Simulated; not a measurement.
# V_N (site 1) in Be3N2 (P6_3/mmc), charge +1

One charge state (+1) of a vacancy in Be3N2 (P6_3/mmc), run in a cell of 120 host atoms with 1 N taken out.

Main program and level: unnamed code; plane-wave PAW DFT, PBEsol; relaxation and single points of a defect supercell at fixed charge in a uniform background.

## Step 1: The structure

The cell holds 119 atoms: 72 Be and 47 N. Cell: a = 9.829 Å, b = 9.829 Å, c = 9.710 Å, α = 90.0°, β = 90.0°, γ = 120.0°. It derives from Be3N2 (space group P6_3/mmc). Nearest the centre at fractional (0.500, 0.500, 0.500): Be42 at 1.81 Å, Be95 at 1.81 Å, Be94 at 1.81 Å, Be70 at 1.81 Å, Be101 at 1.81 Å, Be6 at 1.81 Å, Be103 at 2.43 Å, Be106 at 2.43 Å. The cell carries charge +1.

Known beforehand: the electronic dielectric constant, (4.54, 4.54, 5.47), and the static one, (11.71, 11.71, 32.82), from a response run on this crystal (DFPT, PBEsol) at that run's own cell.

The cell's shortest repeat is 9.7 Å.

## Step 2: Relaxing the atoms, PBEsol

Each atom starts 0.05 Å or so off its site in a random direction: a symmetric start keeps its symmetry, and would miss off-centre moves and Jahn–Teller distortions. Forces are taken at one point at (¼, ¼, ¼). The cell holds 1 electron fewer than the neutral one, with a uniform background that keeps it neutral on the whole.

File qp1.relax/input.yaml:

```yaml
crystal:
  lattice:
    - [4.25594168, 2.45716908, 0.0]
    - [-4.25594168, 2.45716908, 0.0]
    - [0.0, 0.0, 9.71005664]
  atoms:
    - { symbol: Be, position: [0.0, 0.66666667, 0.07824696] }
    - { symbol: Be, position: [0.33333333, 0.33333333, 0.07824696] }
    - { symbol: Be, position: [0.66666667, 0.0, 0.07824696] }
    - { symbol: Be, position: [0.0, 0.33333333, 0.57824696] }
    - { symbol: Be, position: [0.33333333, 0.0, 0.57824696] }
    - { symbol: Be, position: [0.66666667, 0.66666667, 0.57824696] }
    - { symbol: Be, position: [0.0, 0.33333333, 0.92175304] }
    - { symbol: Be, position: [0.33333333, 0.0, 0.92175304] }
    - { symbol: Be, position: [0.66666667, 0.66666667, 0.92175304] }
    - { symbol: Be, position: [0.0, 0.66666667, 0.42175304] }
    - { symbol: Be, position: [0.33333333, 0.33333333, 0.42175304] }
    - { symbol: Be, position: [0.66666667, 0.0, 0.42175304] }
    - { symbol: Be, position: [0.0, 0.0, 0.25] }
    - { symbol: Be, position: [0.33333333, 0.66666667, 0.25] }
    - { symbol: Be, position: [0.66666667, 0.33333333, 0.25] }
    - { symbol: Be, position: [0.0, 0.0, 0.75] }
    - { symbol: Be, position: [0.33333333, 0.66666667, 0.75] }
    - { symbol: Be, position: [0.66666667, 0.33333333, 0.75] }
    - { symbol: "N", position: [0.0, 0.0, 0.0] }
    - { symbol: "N", position: [0.33333333, 0.66666667, 0.0] }
    - { symbol: "N", position: [0.66666667, 0.33333333, 0.0] }
    - { symbol: "N", position: [0.0, 0.0, 0.5] }
    - { symbol: "N", position: [0.33333333, 0.66666667, 0.5] }
    - { symbol: "N", position: [0.66666667, 0.33333333, 0.5] }
    - { symbol: "N", position: [0.0, 0.66666667, 0.25] }
    - { symbol: "N", position: [0.33333333, 0.33333333, 0.25] }
    - { symbol: "N", position: [0.66666667, 0.0, 0.25] }
    - { symbol: "N", position: [0.0, 0.33333333, 0.75] }
    - { symbol: "N", position: [0.33333333, 0.0, 0.75] }
    - { symbol: "N", position: [0.66666667, 0.66666667, 0.75] }
  supercell: [2, 2, 1]
  defects: [{ vacancy: 111 }]
total_charge: 1
basis:
  ecutwfc: 420
  xc_grid: 2
hamiltonian:
  xc: pbesol
kpoints:
  mp_grid: { grid: [1, 1, 1], shift: [0.25, 0.25, 0.25] }
scf:
  occupations: { method: fixed }
  max_iter: 100
output:
  forces: true
  charged_corrections:
    epsilon: [4.54, 4.54, 5.47]
    static_epsilon: [11.71, 11.71, 32.82]
relax:
  f_tol: 0.02
  max_steps: 80
  random_displacement: { amplitude: 0.05, seed: 2717 }
checkpoint:
  write: "../qp1.relax.run"
  compress: false
  write_wavefunctions: true
  write_every: 100000
```

Run with:

```
> dft run input.yaml --threads 4 --pin off --max-ram 7536MiB --backend cpu --events-out ev --progress --plain --runs-dir out
```

Numbers of over 12 decimals in the logs are rounded to 6 here.

What it wrote:

```text
[... repeated set-up lines and file paths are left out, and long positions are rounded to six places ...]
Engine: dft, aarch64-unknown-linux-gnu
Pseudopotentials: kind: paw
Pseudopotential: Be, paw, valence charge 2, recommended cutoff 420 eV (normal), Be.paw
Pseudopotential: N, paw, valence charge 5, recommended cutoff 420 eV (normal), N.paw
Functional definition: PBEsol
  exchange = pbesol_x
  correlation = pbesol_c
Crystal: 119 atoms, lattice volume = 812.349 Å³
Basis set: ecut = 420 eV, 15933 PW (Γ), exchange–correlation on 144×144×144 points (8 copies of the dense FFT grid, shifted against one another)
Bands: 308, of which v1, the nominal top of the filled ones, is band 189 counted from 1 (188 counted from 0)
Symmetry: 1 space group operations
k-points: 1
Non-local potential: Be, projectors of the file, l = 0: 2, l = 1: 2, l = 2: 1
Non-local potential: N, projectors of the file, l = 0: 2, l = 1: 2, l = 2: 1
PAW form: soft (Blöchl's): semilocal exchange-correlation on the pseudo side does not see the compensation charge
PAW frozen core: Be, regenerated for the run's functional, and the local potential with it (the file was generated under x = pbe(κ = 0.804, μ = 0.219515), c = pbe(β = 0.066725))
PAW frozen core: N, regenerated for the run's functional, and the local potential with it (the file was generated under x = pbe(κ = 0.804, μ = 0.219515), c = pbe(β = 0.066725))
PAW one-centre angular grid: Be, 110 points (default); XC on 64 Gauss nodes
PAW one-centre angular grid: N, 110 points (default); XC on 64 Gauss nodes
Initial density: superposition of atomic densities (neutral atoms scaled as one to the charged cell's electrons: chi_scale 0, normalization atom), corrected by the library's trained network
Initial wavefunctions: pseudopotential atomic-orbital guess
Functional: x = pbesol(κ = 0.804, μ = 0.123457), c = pbesol(β = 0.046)
SCF iter   1: F=—  HF=-24430.665263 eV  |F-HF|=—  |Δ(HF+E_count)|=         —  Δρ=6.32e-3  dr2=8.87e-1  ethr=1.77e-3  ⟨swp⟩=6.0  Hψ=1298  notcnv=0  defer=116
preconditioner: auto → Resta (q_TF=auto, 2.402 Å⁻¹)  ε∞=3.7  [insulator: Δε(μ)=3.597 eV  Ē_g=15.353 eV  n_scr=198 (ndim 8)  ℏωp=25.3 eV  f_vac=0.000  ε∞_Penn≈3.7]
SCF iter   2: F=—  HF=-24430.454904 eV  |F-HF|=—  |Δ(HF+E_count)|=   2.10e-1  Δρ=2.51e-3  dr2=1.46e-1  ethr=2.35e-4  ⟨swp⟩=3.0  Hψ=445  notcnv=0  defer=117
SCF iter   3: F=—  HF=-24430.408503 eV  |F-HF|=—  |Δ(HF+E_count)|=   4.64e-2  Δρ=1.11e-3  dr2=1.24e-2  ethr=3.86e-5  ⟨swp⟩=3.0  Hψ=341  notcnv=0  defer=117
SCF iter   4: F=—  HF=-24430.404317 eV  |F-HF|=—  |Δ(HF+E_count)|=   4.19e-3  Δρ=3.92e-4  dr2=1.24e-3  ethr=3.29e-6  ⟨swp⟩=3.0  Hψ=383  notcnv=0  defer=117
SCF iter   5: F=—  HF=-24430.403971 eV  |F-HF|=—  |Δ(HF+E_count)|=   3.47e-4  Δρ=1.13e-4  dr2=9.02e-5  ethr=3.27e-7  ⟨swp⟩=2.0  Hψ=452  notcnv=0  defer=117
SCF iter   6: F=-24430.403952 eV  HF=-24430.403952 eV  |F-HF|=1.51e-7  |Δ(HF+E_count)|=   1.83e-5  Δρ=3.16e-5  dr2=5.47e-6  ethr=2.65e-9  ⟨swp⟩=4.0  Hψ=816  notcnv=0
SCF 1 converged in 6 iterations: F = -24430.403952 eV  dr2 = 5.47e-6
  greatest PAW one-centre occupation: 0.789 electrons in one spin orbital (limit 2), on the N atom at site 87 (counted from 0), in its partial waves of l = 0
relax step   1: F+E_penalty+E_count = -24430.40395217 eV  Δ(F+E_penalty+E_count) = +0.000e0 eV  max|allowed force component| = 2.367e0 eV/Å  Δτ_max = 0.0000 Å  (6 SCF iters, dr2 threshold 1.00e-5 eV, accepted)
[... the SCF cycles and remarks between the steps are left out from here to the last step ...]
relax step   2: F+E_penalty+E_count = -24432.60115221 eV  Δ(F+E_penalty+E_count) = -2.197e0 eV  max|allowed force component| = 1.269e0 eV/Å  Δτ_max = 0.1164 Å  (5 SCF iters, dr2 threshold 1.00e-4 eV, accepted)
relax step   3: F+E_penalty+E_count = -24433.49184299 eV  Δ(F+E_penalty+E_count) = -8.907e-1 eV  max|allowed force component| = 1.033e-1 eV/Å  Δτ_max = 0.1135 Å  (6 SCF iters, dr2 threshold 1.00e-4 eV, accepted)
relax step   4: F+E_penalty+E_count = -24433.49909965 eV  Δ(F+E_penalty+E_count) = -7.257e-3 eV  max|allowed force component| = 3.813e-2 eV/Å  Δτ_max = 0.0184 Å  (6 SCF iters, dr2 threshold 6.67e-7 eV, accepted)
relax step   5: F+E_penalty+E_count = -24433.49954597 eV  Δ(F+E_penalty+E_count) = -4.463e-4 eV  max|allowed force component| = 2.961e-2 eV/Å  Δτ_max = 0.0069 Å  (5 SCF iters, accepted)
SCF iter   1: F=—  HF=-24433.498581 eV  |F-HF|=—  |Δ(HF+E_count)|=         —  Δρ=1.37e-4  dr2=2.41e-4  ethr=3.80e-7  ⟨swp⟩=4.0  Hψ=571  notcnv=0  defer=117
SCF iter   2: F=—  HF=-24433.498522 eV  |F-HF|=—  |Δ(HF+E_count)|=   5.92e-5  Δρ=6.54e-5  dr2=4.74e-5  ethr=6.38e-8  ⟨swp⟩=1.0  Hψ=316  notcnv=0  defer=114
SCF iter   3: F=—  HF=-24433.499641 eV  |F-HF|=—  |Δ(HF+E_count)|=   1.12e-3  Δρ=2.15e-5  dr2=3.88e-6  ethr=1.25e-8  ⟨swp⟩=2.0  Hψ=357  notcnv=0  defer=114
SCF iter   4: F=—  HF=-24433.499640 eV  |F-HF|=—  |Δ(HF+E_count)|=   9.53e-7  Δρ=5.92e-6  dr2=2.25e-7  ethr=1.03e-9  ⟨swp⟩=2.0  Hψ=379  notcnv=0  defer=114
SCF iter   5: F=-24433.499640 eV  HF=-24433.499640 eV  |F-HF|=5.03e-9  |Δ(HF+E_count)|=   4.42e-8  Δρ=1.12e-6  dr2=8.67e-9  ethr=2.65e-11  ⟨swp⟩=3.0  Hψ=690  notcnv=0
SCF 6 converged in 5 iterations: F = -24433.499640 eV  dr2 = 8.67e-9
relax step   6: F+E_penalty+E_count = -24433.49963984 eV  Δ(F+E_penalty+E_count) = -9.387e-5 eV  max|allowed force component| = 1.110e-2 eV/Å  Δτ_max = 0.0027 Å  (5 SCF iters, accepted)
NSCF: frozen V_eff on 1 k-points
the band table was solved once a step of the walk had ended and its energy, with any forces and stress, was formed, with the checks that follow a solve (1648 applications of the Hamiltonian). They found nothing against the state; [...]
SCF converged after 5 iterations
Free energy (F): -24433.499640 eV
Harris-Foulkes:  -24433.499640 eV  (|F-HF|=5.03e-9)
Internal energy: -24433.499640 eV  (E = F + TS)
E sigma→0 (E₀):  -24433.499640 eV
Fermi energy:    8.155361 eV
--- Per-component energies (eV) ---
  E_band       = 628.170160
  E_kinetic    = 7819.338375
  E_local      = -9851.189160  (includes V_loc(G=0)·N_el)
  E_nonlocal   = 2473.447041
  E_hartree    = 3175.317555
  E_xc         = -4264.333751
  E_vxc        = -5142.286781  (∫ρ·V_xc dr)
  E_paw        = -9897.788434  (= ΣΔE_a)
  E_vpaw       = -1021.778710  (= ΣTr[D̂ρ^β])
  E_aug_tail   = 0.004544  (compensation charges beyond the density's cutoff)
  E_ewald      = -13890.302710
  E_core_change = 2.006900  (= ΣΔE_core)
  E_smearing   = -0.000000  (= −TS)
  E_closure    = 0.000000  (closes the sum)
  E_deformation_potential = 18.551368  (in the stress; not in F)
  Σ components = -24433.499640   (vs F -24433.499640, Δ=0.00e0)
--- Forces (eV/Å), atoms counted from 1 ---
  atom   1  Be    -0.00136065    -0.00027867     0.00150016
  atom   2  Be     0.00023672    -0.00071647     0.00010391
  [... 3 atoms left out ...]
  atom   6  Be     0.00038341     0.00039423    -0.00080393
  [... 35 atoms left out ...]
  atom  42  Be     0.00025455    -0.00239420    -0.00082051
  [... 11 atoms left out ...]
  atom  54  N      0.00411160     0.00156517     0.00042933
  [... 15 atoms left out ...]
  atom  70  Be    -0.00080385     0.00118568    -0.00032110
  [... 12 atoms left out ...]
  atom  83  N     -0.00645694    -0.00048987    -0.00012396
  [... 10 atoms left out ...]
  atom  94  Be    -0.00169203    -0.00015016     0.00110581
  atom  95  Be     0.00075874     0.00066148     0.00117851
  [... 5 atoms left out ...]
  atom 101  Be     0.00077338     0.00018662    -0.00138540
  [... 1 atom left out ...]
  atom 103  Be     0.00016987    -0.00034999     0.00157116
  [... 2 atoms left out ...]
  atom 106  Be     0.00028209     0.00008685    -0.00136620
  [... 13 atoms left out ...]
  max |Σ_I F_I| component: 3.10e-5 eV/Å
--- Charged-cell corrections in eV (Makov–Payne, q = +1.000 e, ε = [11.710, 11.710, 32.820]) ---
  F (periodic)     = -24433.499640  (uncorrected; the corrections below are reported, never added to it)
  E_corr1          = +0.124288  (monopole, q²α_M/2ε̄L, of the cell on which ε is isotropic)
  F Makov-Payne    = -24433.375352  (F + E_corr1; no measured alignment; for a localised charge, not one spread in a band: unchecked)
  no potential alignment in this run, which stands beside a crystal: run the host's input off dft write-host-input, and read the two finished runs by dft place-levels (neither reads a slab, a wire or a sheet, whose cell leaves a vacuum)
--- Band table (eV) ---
  k-point 0: bands = ["-8.2689", "-8.0085", "-7.9888", "-7.9032", [... 300 left out ...] "19.3679", "19.4005", "19.4169", "19.4280"]
--- Relaxed structure (6 steps of the walk, 6 accepted, 0 SCFs on fresh bases) ---
  F+E_penalty+E_count = -24433.49963984 eV   max|allowed force component| = 1.110e-2 eV/Å
  atoms:
    - { symbol: Be, position: [0.000231, 0.333460, 0.077546] }
    - { symbol: Be, position: [0.167324, 0.167241, 0.076746] }
    [... 3 atoms left out ...]
    - { symbol: Be, position: [0.320615, 0.320541, 0.579733] }
    [... 35 atoms left out ...]
    - { symbol: Be, position: [0.320811, 0.500386, 0.419783] }
    [... 11 atoms left out ...]
    - { symbol: N, position: [0.334335, 0.666260, 0.499740] }
    [... 15 atoms left out ...]
    - { symbol: Be, position: [0.500435, 0.320593, 0.419769] }
    [... 12 atoms left out ...]
    - { symbol: N, position: [0.666395, 0.334208, 0.499709] }
    [... 10 atoms left out ...]
    - { symbol: Be, position: [0.500296, 0.679798, 0.579646] }
    - { symbol: Be, position: [0.679967, 0.500157, 0.579630] }
    [... 5 atoms left out ...]
    - { symbol: Be, position: [0.680075, 0.679945, 0.419716] }
    [... 1 atom left out ...]
    - { symbol: Be, position: [0.500365, 0.500236, 0.257283] }
    [... 2 atoms left out ...]
    - { symbol: Be, position: [0.500364, 0.500245, 0.742149] }
    [... 13 atoms left out ...]
```

Run time: 82 s. Hardware: 4 threads of Arm Neoverse V1, shared host; peak memory 1.7 GiB; 5.1 min of CPU time.

The steps of the relaxation:

```tsv
step	energy less that of the first step (eV)	largest force component (eV/Å)
1	0.0000	2.3674
2	-2.1972	1.2690
3	-3.0879	0.1033
4	-3.0951	0.0381
5	-3.0956	0.0296
6	-3.0957	0.0111
```

The atoms that moved most (Å, from the sites as typed, ahead of the random displacement, the mean shift of all atoms taken out):

```tsv
atom	dx	dy	dz	length
Be6	0.000	-0.128	0.017	0.129
Be101	0.000	0.128	-0.017	0.129
Be70	0.111	-0.063	-0.016	0.129
Be95	0.111	0.063	0.016	0.129
Be42	-0.111	-0.063	-0.016	0.128
Be94	-0.110	0.063	0.016	0.128
Be103	0.000	0.000	0.074	0.074
Be106	0.000	0.000	-0.073	0.073
```

The largest force component ends at 0.0111 eV/Å, within the tolerance of 0.02 eV/Å. The energy fell by 3.10 eV, counted from the randomly displaced start.

Neighbours of the ideal centre at the end:

```tsv
atom	distance (Å)
Be6	1.926
Be42	1.927
Be94	1.928
Be70	1.930
Be95	1.930
Be101	1.933
Be106	2.351
Be103	2.357
```

[end of part 1 of 2]

[Logs are printed without paths, hosts, clocks, repeated set-up lines and the standing remarks that a program may print on its own settings, such as how far it seeks lower states.]

[Hosts, paths, dates, database ids (printed as entryN), source tags and the programs' standing remarks are cut or masked in the printed files.]

[A defect's name tells the site on which it was built; relaxed atoms can leave that site.]

[For some hosts the program warned that the k-mesh of the response run may be too coarse for force constants and the static dielectric constant; such warnings are not shown here.]
